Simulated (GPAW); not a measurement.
Planning a run of GPAW 26.7.0 on SnF4 (I4/mmm). The input:

```python
import json
import numpy as np
from gpaw.mpi import world
from gpaw.response.g0w0 import G0W0

gw = G0W0('full.gpw',
    filename='gw',
    kpts=[0, 10],
    bands=(19, 23),
    ecut=39,
    nbands=35,
    integrate_gamma='WS',
    ppa=True)
gw.calculate()
res = {mode: {k: v for k, v in r.items() if k != 'sigma_eskwn'}
       for mode, r in gw.all_results.items()}

if world.rank == 0:
    with open('result.json', 'w') as f:
        json.dump(res, f, default=lambda x: x.tolist())
```

```sh
mpirun -n 4 gpaw python run.py
```

The stored states that it reads are on a 4×4×4 mesh. The structure is tetragonal, space group I4/mmm (No. 139). The conventional cell has a = 4.050 Å, b = 4.050 Å, c = 7.930 Å, α = 90.00°, β = 90.00°, γ = 90.00°. Nearest to Sn lie 6 F at 1.88 to 2.03 Å. Nearest to F lie 1 Sn at 1.88 Å. F has 2 Sn at 2.03 Å nearest. Farther neighbours and most contacts between anions are not listed.

Q: How long will it take on 4 MPI ranks of Arm Neoverse V1, shared host, and how much memory?

It took 25 s; on shared hardware allow 12 s to 50 s. Peak host memory was 1.7 GiB.

The screening grows as filled bands × empty bands × pairs of k points, times the square of the screening basis for the matrix.

[Paths, hosts, dates, memory and timing lines, banners, echoed tables and standing remarks are left out of the program output.]

[Logs are printed without paths, hosts, clocks, repeated set-up lines and the standing remarks that a program may print on its own settings, such as how far it seeks lower states.]

[Runs of the session that timed out or met a known fault of the program may be left out.]

[Hosts, paths, dates, database ids (printed as entryN), source tags and the programs' standing remarks are cut or masked in the printed files.]
